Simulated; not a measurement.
# BP (F-43m): La_B, q = +1, part 2 of 2

Wanted: the geometry of La_B at charge +1 in BP (F-43m), and the states that it brings. We take a cell of 54 host atoms with 1 B taken out and 1 La put in.

Plane-wave PAW DFT, r2SCAN; relaxation and single points of a defect supercell at fixed charge in a uniform background.

So far. Step 2 (Geometry, r2SCAN): Among the atoms that came to bonding distance: P22–P34 2.44 Å (from 3.21).

### 3. Levels and charges at this geometry

Level of this step: plane-wave PAW DFT, r2SCAN; single point of a charged defect supercell on the structure relaxed with r2SCAN; PAW set soft_1.

This run also reports how far each state near the gap is spread, and the spin density at the nuclei.

The input, qp1_M1.point/input.yaml:

```yaml
crystal:
  checkpoint: "../qp1_M1.relax.run"
  host: checkpoint
total_charge: 1
basis:
  ecutwfc: 500
  xc_grid: 2
hamiltonian:
  xc: r2scan
  pseudopotentials: { kind: paw, paw: { folder: soft_1 } }
kpoints:
  mp_grid: { grid: [2, 2, 2], shift: [0.5, 0.5, 0.5] }
magnetization:
  spin_polarized: true
  initial_magnetization: 1
  spin_locking: { lock_magnetization: hard }
scf:
  occupations: { method: fixed }
  max_iter: 60
output:
  forces: true
  eigenvalues: true
  charged_corrections:
    epsilon: 9.31
    static_epsilon: 9.42
    defect_position: [0.666667, 0.333333, 0.666667]
  eigenstates: { localisation: true }
  populations: true
  efg: {}
  band_densities: [{ bands: [v1, v1] }, { bands: [c1, c1] }]
  write_density: true
  write_potential: true
  volumetric_format: npy
  elf: true
checkpoint:
  read: "../qp1_M1.relax.run"
  write: "../qp1_M1.point.run"
  compress: false
  write_wavefunctions: false
  write_every: 100000
```

On the command line:

```
dft run input.yaml --threads 4 --pin off --max-ram 7536MiB --backend cpu --events-out ev --progress --plain --runs-dir out
```

Numbers of over 12 decimals in the logs are rounded to 6 here.

Log:

```text
[...]
crystal.checkpoint: the structure is that of <dir>, a `relax` run, at its step 13: its result, under r2scan at a charge of 1 e; 54 atoms read, 0 with a starting moment; crystal.structure_sha256 for this input is
La: projections on atomic orbitals take those of the free atom [Kr 4d10] 4f0 5s2 5p6 5d1 6s2, of charge +0.00 (hamiltonian.pseudopotentials.projection_atoms); the dataset's partial waves leave at most 1.9e-5 of an orbital's norm unspanned inside its sphere
La: output.efg is read without spin–orbit coupling, which moves field gradients at and beside such atoms by some per cent and up to a factor of two; PAW files take it under magnetization.noncollinear and magnetization.spin_orbit
[...]
Crystal: 54 atoms, lattice volume = 630.129 Å³
Basis set: ecut = 500 eV, 16049 PW (Γ), exchange–correlation on 144×144×144 points (8 copies of the dense FFT grid, shifted against one another)
Bands: 166, of which v1, the nominal top of the filled ones, is band 112 counted from 1 (111 counted from 0)
Symmetry: 1 space group operations
[...]
k-points: 4 of 8 (time reversal used)
[...]
Stability of the state it starts from, as read at its close in the collinear treatment: not read, because the mixer in use, unlike msr1, does not test its closes by its own steps (another_mixer); its run was given moments
Starting moments: Σ|m| = 1 μB on 54 of 54 sites; this step starts from the density that it was given
[...]
SCF iter   1: F=—  HF=-30862.283252 eV  |F-HF|=—  |Δ(HF+E_count)|=         —  Δρ=3.03e-7 (↑3.03e-7 ↓2.97e-7)  dr2=1.45e-9  dr2_τ=9.46e-12  dr2_m=1.30e-11  M=1.000 μB ∫|m|=1.136 μB  β_m=1.20  ethr=2.06e-12  ⟨swp⟩=3.5  Hψ=3122  notcnv=0
[...]
SCF iter   2: F=-30862.283252 eV  HF=-30862.283252 eV  |F-HF|=6.37e-10  |Δ(HF+E_count)|=  4.91e-10  Δρ=2.28e-7 (↑2.27e-7 ↓2.28e-7)  dr2=8.47e-10  dr2_τ=5.28e-12  dr2_m=2.57e-12  M=1.000 μB ∫|m|=1.136 μB  ethr=1.00e-12  ⟨swp⟩=7.8  Hψ=5485  notcnv=0
SCF 1 converged in 2 iterations: F = -30862.283252 eV  dr2 = 8.47e-10
[...]
this state was not tested for a lower state beside it, because the mixer in use, unlike msr1, does not test its closes by its own steps (another_mixer; see scf.mixing.algorithm and scf.lower_state_search)
SCF converged after 2 iterations
Magnetization: 1.0000 μB (112.0000 up, 111.0000 down)
Absolute magnetization: 1.1399 μB (∫|ρ↑−ρ↓|, with the PAW one-centre terms)
[...]
Per-site moments (μB) at R_I (Å): [(0.000548628, 0.807124), (0.0011714, 0.797833), (0.00146102, 0.807171), [... 51 left out ...]
Free energy (F): -30862.283252 eV
[...]
Internal energy: -30862.283252 eV  (E = F + TS)
E sigma→0 (E₀):  -30862.283252 eV
Fermi energy:    10.292480 (↑ 10.332966, ↓ 9.898353) eV
[...]
--- Forces (eV/Å), atoms counted from 1 ---
  atom   1  B      0.00045239     0.00016516    -0.00064054
  atom   2  P      0.00286780    -0.00220477    -0.00081118
  [... 6 atoms left out ...]
  atom   9  B     -0.00141001     0.00065677     0.00045662
  [... 12 atoms left out ...]
  atom  22  P     -0.00270669     0.01397429     0.00140753
  [... 1 atom left out ...]
  atom  24  P      0.00259500     0.00433365    -0.00280554
  atom  25  B     -0.00157425    -0.00107436     0.00129006
  [... 2 atoms left out ...]
  atom  28  P     -0.00251183     0.00172832     0.00335707
  [... 6 atoms left out ...]
  atom  35  B      0.00381466    -0.00285830     0.00331748
  [... 1 atom left out ...]
  atom  37  B     -0.00019061    -0.00026059    -0.00040955
  [... 2 atoms left out ...]
  atom  40  P      0.00308632    -0.00394175    -0.00241931
  [... 2 atoms left out ...]
  atom  43  B     -0.00022915     0.00019710     0.00084401
  [... 3 atoms left out ...]
  atom  47  La     0.00154675    -0.00531099    -0.00258309
  [... 7 atoms left out ...]
  max |Σ_I F_I| component: 3.17e-3 eV/Å
--- PAW observables at the nuclei: V_zz in 10²¹ V/m², potentials from the cell's mean, atoms counted from 1 ---
  [... 16 lines on atoms farther from the defect left out ...]
  atom   9  B  V_zz =    -0.297859   η = 0.7149   by run symmetry: allowed
            electrostatic potential = -326.492790 V   contact ρ = 485.008808 e/Å³   contact ρ_s (e/Å³): all electrons -0.003585, valence -0.001687
  [... 24 lines on atoms farther from the defect left out ...]
  atom  22  P  V_zz =    -6.269594   η = 0.3340   by run symmetry: allowed
[...]
atom  24  P  V_zz =    -7.010800   η = 0.0419   by run symmetry: allowed
[...]
atom  25  B  V_zz =    +0.185118   η = 0.6260   by run symmetry: allowed
[...]
atom  28  P  V_zz =    -4.890175   η = 0.5404   by run symmetry: allowed
[...]
atom  35  B  V_zz =    +0.433958   η = 0.6087   by run symmetry: allowed
[...]
atom  37  B  V_zz =    -0.161845   η = 0.9716   by run symmetry: allowed
[...]
atom  40  P  V_zz =    -7.206394   η = 0.3825   by run symmetry: allowed
[...]
atom  43  B  V_zz =    -0.197540   η = 0.4705   by run symmetry: allowed
[...]
atom  47  La V_zz =    -9.063503   η = 0.2771   by run symmetry: allowed
[...]
--- Charged-cell corrections in eV (Makov–Payne, q = +1.000 e, ε = 9.310 of the electrons, 9.420 with the ions) ---
[...]
E_corr1          = +0.260537  (monopole, q²α_M/2εL)
  F Makov-Payne    = n/a  (the rows are of the electrons' constant alone; dft place-levels tells what screens the charge)
[...]
--- Band table (eV; the first three rows and the last of 8) ---
[...]
[... further k-points left out ...]
--- Löwdin populations: 54 sites ---
  site symbol       q [e]    m [muB]
     0      B      3.6267     0.0011
     1      P      4.2435     0.0020
  [... 6 atoms left out ...]
     8      B      3.6248     0.0029
  [... 12 atoms left out ...]
    21      P      4.3840     0.1606
  [... 1 atom left out ...]
    23      P      4.5400     0.0003
    24      B      3.6403     0.0067
  [... 2 atoms left out ...]
    27      P      4.3648     0.2258
  [... 6 atoms left out ...]
    34      B      3.6271     0.0120
  [... 1 atom left out ...]
    36      B      3.6476     0.0244
  [... 2 atoms left out ...]
    39      P      4.4694     0.0242
  [... 2 atoms left out ...]
    42      B      3.6513     0.0218
  [... 3 atoms left out ...]
    46     La     10.8337     0.0610
  [... 7 atoms left out ...]
  spilling = 0.008747 (of n_electrons = 223.000000)
--- Band densities, each state counted as filled ---
  window                                       electrons  max residual (eV)  cut levels
  bands: [v1, v1]                    1.000000 + 1.000000             1.1e-5           0
  bands: [c1, c1]                    1.000000 + 1.000000             1.0e-5           0
```

The job ended after 1.8 min (4 threads of Arm Neoverse N1, shared host; peak memory 3.1 GiB; 6.9 min of CPU time).

From eigenstates.tsv, first k-point; energies on the run's zero. The participation number counts the atoms that a state is spread over, of 54; bands count from 0.

| spin | band | energy (eV) | occupation | participation | largest share on | share |
| --- | --- | --- | --- | --- | --- | --- |
| down | 105 | 8.591 | 1.00 | 44.9 | P28 | 0.05 |
| down | 106 | 8.660 | 1.00 | 48.7 | P22 | 0.04 |
| down | 107 | 8.950 | 1.00 | 35.9 | P24 | 0.08 |
| down | 108 | 9.193 | 1.00 | 41.7 | P28 | 0.07 |
| down | 109 | 9.703 | 1.00 | 27.5 | P24 | 0.10 |
| down | 110 | 9.898 | 1.00 | 22.5 | P40 | 0.13 |
| down | 111 | 10.252 | 0.00 | 20.7 | P28 | 0.13 |
| down | 112 | 11.420 | 0.00 | 30.1 | La47 | 0.12 |
| down | 113 | 11.560 | 0.00 | 37.1 | La47 | 0.08 |
| down | 114 | 11.606 | 0.00 | 43.9 | P22 | 0.05 |
| down | 115 | 11.821 | 0.00 | 38.4 | La47 | 0.10 |
| up | 106 | 8.615 | 1.00 | 48.8 | B21 | 0.03 |
| up | 107 | 8.920 | 1.00 | 33.5 | P24 | 0.10 |
| up | 108 | 9.106 | 1.00 | 41.6 | P28 | 0.06 |
| up | 109 | 9.544 | 1.00 | 22.3 | P22 | 0.15 |
| up | 110 | 9.791 | 1.00 | 30.5 | P24 | 0.09 |
| up | 111 | 9.947 | 1.00 | 26.4 | P40 | 0.11 |
| up | 112 | 11.380 | 0.00 | 29.6 | La47 | 0.12 |
| up | 113 | 11.520 | 0.00 | 34.5 | La47 | 0.09 |
| up | 114 | 11.584 | 0.00 | 44.0 | P22 | 0.05 |
| up | 115 | 11.786 | 0.00 | 34.3 | La47 | 0.11 |
| up | 116 | 11.887 | 0.00 | 47.1 | La47 | 0.04 |

Löwdin populations of the atoms near the centre, and their excess over far atoms of the same element, which can also hold differences between inequivalent host sites (the log counts sites from 0):

| atom | distance from the centre (Å) | electrons | excess |
| --- | --- | --- | --- |
| La47 | 0.74 | 10.834 | - |
| P24 | 2.07 | 4.540 | 0.283 |
| P40 | 2.27 | 4.469 | 0.212 |
| P28 | 2.81 | 4.365 | 0.107 |
| P22 | 2.85 | 4.384 | 0.127 |
| B9 | 3.18 | 3.625 | -0.002 |
| B43 | 3.20 | 3.651 | 0.024 |
| B37 | 3.20 | 3.648 | 0.021 |

The largest moments in the atoms' spheres: P28 0.07, B53 0.05, B41 0.05, P22 0.05, La47 0.03, B5 0.02 μB.

Contact couplings A = (2/3) μ0 ge μB gN μN ρs / (2S h), for each element's most abundant magnetic isotope:

| atom | isotope | distance from the centre (Å) | contact spin density (e/Å³) | A (MHz) |
| --- | --- | --- | --- | --- |
| P28 | 31P | 2.81 | 1.70 | 456.6 |
| P22 | 31P | 2.85 | 1.32 | 353.6 |
| P4 | 31P | 4.92 | 0.303 | 81.3 |
| P16 | 31P | 4.94 | 0.232 | 62.1 |
| P32 | 31P | 4.88 | 0.223 | 59.8 |
| P20 | 31P | 4.87 | 0.221 | 59.4 |
| B41 | 11B | 3.26 | 0.279 | 59.3 |
| B53 | 11B | 3.26 | 0.253 | 53.8 |
| P34 | 31P | 4.93 | -0.0738 | -19.8 |
| B5 | 11B | 3.28 | 0.0921 | 19.6 |

Spin density in the ac plane at fractional y = 0.333, through the centre, with atoms of B and La within 0.45 Å of it.

Ten even steps from '0' (-0.22 × 1e-2 e/Å³) to '9' (1.54 × 1e-2 e/Å³), each cell a mean:
```
111111111111111112221111111
111111111111111111221111111
111111211111122211111111111
111111221111112221111111111
111111122111111221111111111
111110012111111112111111221
342100012211111001222211232
476211233222221122233432234
378411455334443135324664223
345420355323576303513798412
222210243101379820562478521
221111232100137962242134411
121111122101113675222112211
111111122111111255311111100
111111112221110134211111101
111111111222111133111111111
111111111122222232111121111
111111111112222332001222111
111111111111111111000122111
111111111111100000000111111
111111111111111121001111111
111111111111111344211111111
111111112211111246421111111
111111111111111123321111111
```
Columns run along a (9.6 Å), rows up along c (9.6 Å). Atoms in or near the plane, at fractional coordinates: B at (0.00, 0.00), B at (0.00, 0.34), B at (0.00, 0.67), B at (0.33, 0.01), B at (0.33, 0.34), B at (0.33, 0.67), B at (0.67, 0.00), B at (0.67, 0.32), La at (0.64, 0.59).

Electrostatic potential energy in the ac plane at fractional y = 0.333, through the centre, with atoms of B and La within 0.45 Å of it. With pseudopotentials it is smooth inside the atoms' cores, unlike the true potential.

Values in eV, 13 rows by 16 columns, each cell a mean:
```
-20  -3   1  -6  -1 -16 -10   3  -7  -2 -12 -20   2  -3  -4  -4
  8   9   5 -14  -9   7   9   8  -5 -10   5   9   9  -1 -17  -2
  9  12  12   7   2   8  12  11   9   6   8  12  12  11   4   3
-13   8  11   8 -14 -16   5  10   4  -6  -4   7  12  12   6 -19
-28  -5   3   1  -7 -28 -12   8   1 -24 -27 -19   4   9   6 -11
  4   6   0 -19  -7   4   4   7   5  -9 -25 -29  -8   5  -3  -1
  8  12  10   0  -2   8  11   8   6   6  -1  -9  -1   7   5   2
  0  11  12   9  -5  -3   9  11   9   2  -2   6   9  10   5 -10
-29   0   7   6 -13 -31 -10   8   7  -4 -30 -17   6   7   5 -22
 -7   2  -2 -15  -3  -6  -4   3 -11  -6  -6 -13   3  -6 -11   1
 10  11   7  -9  -8   7  11   9  -5 -14   3  10  10   4  -9  -1
  7  12  12   8   1   4  11  12  10   3   3  10  12  12   6   0
-22   5  10   8 -15 -27  -3  10   9  -3 -27 -11   9  10   5 -25
```
Columns run along a (9.6 Å; values clipped at the 3rd and 97th percentile), rows up along c (9.6 Å). Atoms in or near the plane, at fractional coordinates: B at (0.00, 0.00), B at (0.00, 0.34), B at (0.00, 0.67), B at (0.33, 0.01), B at (0.33, 0.34), B at (0.33, 0.67), B at (0.67, 0.00), B at (0.67, 0.32), La at (0.64, 0.59).

Valence density in the ac plane at fractional y = 0.333, through the centre, with atoms of B and La within 0.45 Å of it. It is the smooth field of the valence electrons, not physical close to the nuclei.

Values in e/Å³, 13 rows by 16 columns, each cell a mean:
```
0.6 0.7 0.6 0.6 0.7 0.6 0.7 0.6 0.5 0.7 0.7 0.6 0.7 0.6 0.6 0.7
0.3 0.3 0.4 0.6 0.6 0.4 0.3 0.4 0.6 0.6 0.5 0.3 0.3 0.5 0.6 0.5
0.3 0.1 0.1 0.4 0.6 0.4 0.1 0.1 0.3 0.5 0.3 0.1 0.1 0.2 0.5 0.6
0.5 0.3 0.2 0.3 0.6 0.6 0.3 0.1 0.3 0.7 0.6 0.2 0.1 0.1 0.4 0.7
0.6 0.7 0.5 0.5 0.7 0.6 0.6 0.3 0.4 1.3 1.6 1.1 0.4 0.3 0.5 0.7
0.5 0.4 0.6 0.6 0.6 0.5 0.4 0.4 0.4 0.8 1.5 1.6 0.8 0.5 0.6 0.6
0.3 0.1 0.2 0.5 0.6 0.3 0.2 0.2 0.4 0.4 0.6 0.8 0.5 0.3 0.5 0.5
0.5 0.2 0.1 0.3 0.6 0.5 0.2 0.1 0.3 0.5 0.5 0.3 0.2 0.2 0.4 0.7
0.6 0.6 0.4 0.4 0.6 0.5 0.6 0.4 0.3 0.6 0.6 0.6 0.4 0.3 0.5 0.6
0.5 0.6 0.6 0.6 0.7 0.6 0.6 0.6 0.6 0.7 0.7 0.6 0.6 0.6 0.6 0.6
0.2 0.2 0.3 0.6 0.6 0.3 0.2 0.3 0.5 0.6 0.5 0.2 0.2 0.4 0.6 0.5
0.3 0.1 0.1 0.3 0.7 0.5 0.2 0.1 0.2 0.6 0.6 0.2 0.1 0.1 0.4 0.6
0.5 0.4 0.2 0.3 0.6 0.6 0.5 0.3 0.3 0.5 0.6 0.5 0.3 0.2 0.4 0.6
```
Columns run along a (9.6 Å), rows up along c (9.6 Å). Atoms in or near the plane, at fractional coordinates: B at (0.00, 0.00), B at (0.00, 0.34), B at (0.00, 0.67), B at (0.33, 0.01), B at (0.33, 0.34), B at (0.33, 0.67), B at (0.67, 0.00), B at (0.67, 0.32), La at (0.64, 0.59).

From the caveats of place-levels on the r2SCAN run of this state at a 2×2×2 shifted mesh, each cut to its opening words:

- charge +1 (1 μB): it parts from the run at its places by a charge that spreads by about 2.7 Å along one vector (1.4 Å or more is wide), by its potential at epsilon 9.31, taken [...]
- charge +1 (1 μB): its alignment with the host at atomic sites is doubtful: the mean over the far sites moves by -0.0521 eV from their farther parts to their nearer, more than [...]
- charge +1 (1 μB): the far atoms show a dipole or second moment of the defect's charge, for which the correction takes or leaves out 0.337 eV: further moments aren't read, and [...]
- charge +1 (1 μB): flagged: stability check not made

### 4. Summary of results

| Item | Value |
| --- | --- |
| charge | +1 |
| total moment | 1.00 μB, locked in the input |
| energy gained in the first finished relaxation of this state as set up | 21.62 eV, from the randomly displaced start |
| largest displacement from the ideal sites | 0.89 Å |
| neighbours of La47 | P 2.54, P 2.54, P 2.59, B 2.71, B 2.72, P 2.72 Å |
| move of La47 off its site | 0.75 Å |
| states at the filling edge | highest filled above lowest empty |

What this shows: At charge +1 the cell relaxes by 21.62 eV from its start (a figure that depends in part on that start) in its first finished relaxation; after the last one (r2SCAN) atoms stand up to 0.89 Å from the ideal sites. place-levels (r2SCAN) holds charge +1 at 1 μB, and puts (+1/0) at 0.41 eV above the valence top, with a gap of 1.41 eV. The energy fell by 21.616 eV from the randomly displaced start; against the sites as typed, P22 ends farthest off, by 0.89 Å, once the mean shift is taken out. La47 ends 0.74 Å from where it was put, so the defect's name tells the start alone. Against a neutral run at the same places, place-levels reads the difference in charge as wide (2.68 Å where it is widest against the cell, wide from 1.36 Å); the carrier so read can be that of either run. Under r2SCAN at a 2×2×2 shifted mesh, the highest filled level lies above the lowest empty one, over k-points or spin channels, which fixed occupations don't describe. Under r2SCAN the spin or a carrier reads as spread out; as far as it is, those hyperfine couplings shrink as the cell grows and aren't those of a centre alone. Limits: r2SCAN makes the gap too small and tends to spread out bound carriers; spin–orbit coupling, which can matter with heavy atoms, is left out.

[Logs are printed without paths, hosts, clocks, repeated set-up lines and the standing remarks that a program may print on its own settings, such as how far it seeks lower states.]

[Hosts, paths, dates, database ids (printed as entryN), source tags and the programs' standing remarks are cut or masked in the printed files.]

[A defect's name tells the site on which it was built; relaxed atoms can leave that site.]

[For some hosts the program warned that the k-mesh of the response run may be too coarse for force constants and the static dielectric constant; such warnings are not shown here.]
